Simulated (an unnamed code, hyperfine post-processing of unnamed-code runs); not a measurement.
# Reading the 7Li spectrum of Li2MnBr4

Calculated values: DFT, PBEsol+U, plane-wave PAW, default files (PAW set soft_2), collinear spin, scalar-relativistic (unnamed code), contact and point-dipole shifts scaled to 340 K with Θ = 0 K (a pure Curie law); spin-only moments, above the ordering temperature.

```
Br Mn Li
1.0
     0.00000    0.00000    7.72839
     3.88551   -5.50351    0.00000
     3.88551    5.50351    0.00000
Br Mn Li
8 2 4
Direct
  0.00000 0.24358 0.75642
  0.50000 0.24358 0.75642
  0.00000 0.75642 0.24358
  0.50000 0.75642 0.24358
  0.25000 0.24095 0.24095
  0.75000 0.24095 0.24095
  0.25000 0.75905 0.75905
  0.75000 0.75905 0.75905
  0.00000 0.00000 0.00000
  0.50000 0.00000 0.00000
  0.25000 0.00000 0.50000
  0.75000 0.00000 0.50000
  0.25000 0.50000 0.00000
  0.75000 0.50000 0.00000
```

7Li MAS at 9.4 T (155.6 MHz), 60 kHz, 340 K; contact and dipolar shift alone, no orbital or quadrupolar part; lines under 1.5 % of the strongest are left out. NMR lines, with heights relative to the strongest:

| position (ppm) | intensity |
| --- | --- |
| -1265.8 | 5.0 |
| -880.1 | 19 |
| -494.4 | 54 |
| -108.6 | 100 |
| 277.1 | 60 |
| 662.8 | 48 |
| 1048.5 | 49 |
| 1434.2 | 29 |
| 1820.0 | 10 |
| 2205.7 | 2.7 |

**Question.** Which lines are isotropic ones rather than spinning sidebands, and which Li atoms give them?

Sidebands are spaced by 386 ppm (the spinning rate over the resonance of 155.6 MHz). An isotropic line need not be the tallest: it is the area-weighted centre of its own family of sidebands, and the one that stays put when the rate is changed. Isotropic shifts: 277 ppm for atom 11 and the 3 atoms equivalent to it (4 Mn through links of 91° (8)), reduced anisotropy 1535 ppm.

Run time: 42 s on 4 threads of Arm Neoverse N1, shared host (unnamed code, SCF and fields at the nuclei, PBEsol+U, spin-polarised, Li2MnBr4, 14 atoms, k-mesh 3×4×4, cutoff 420 eV).

[Logs are printed without paths, hosts, clocks, repeated set-up lines and the standing remarks that a program may print on its own settings, such as how far it seeks lower states.]

[Hosts, paths, dates, database ids (printed as entryN), source tags and the programs' standing remarks are cut or masked in the printed files.]
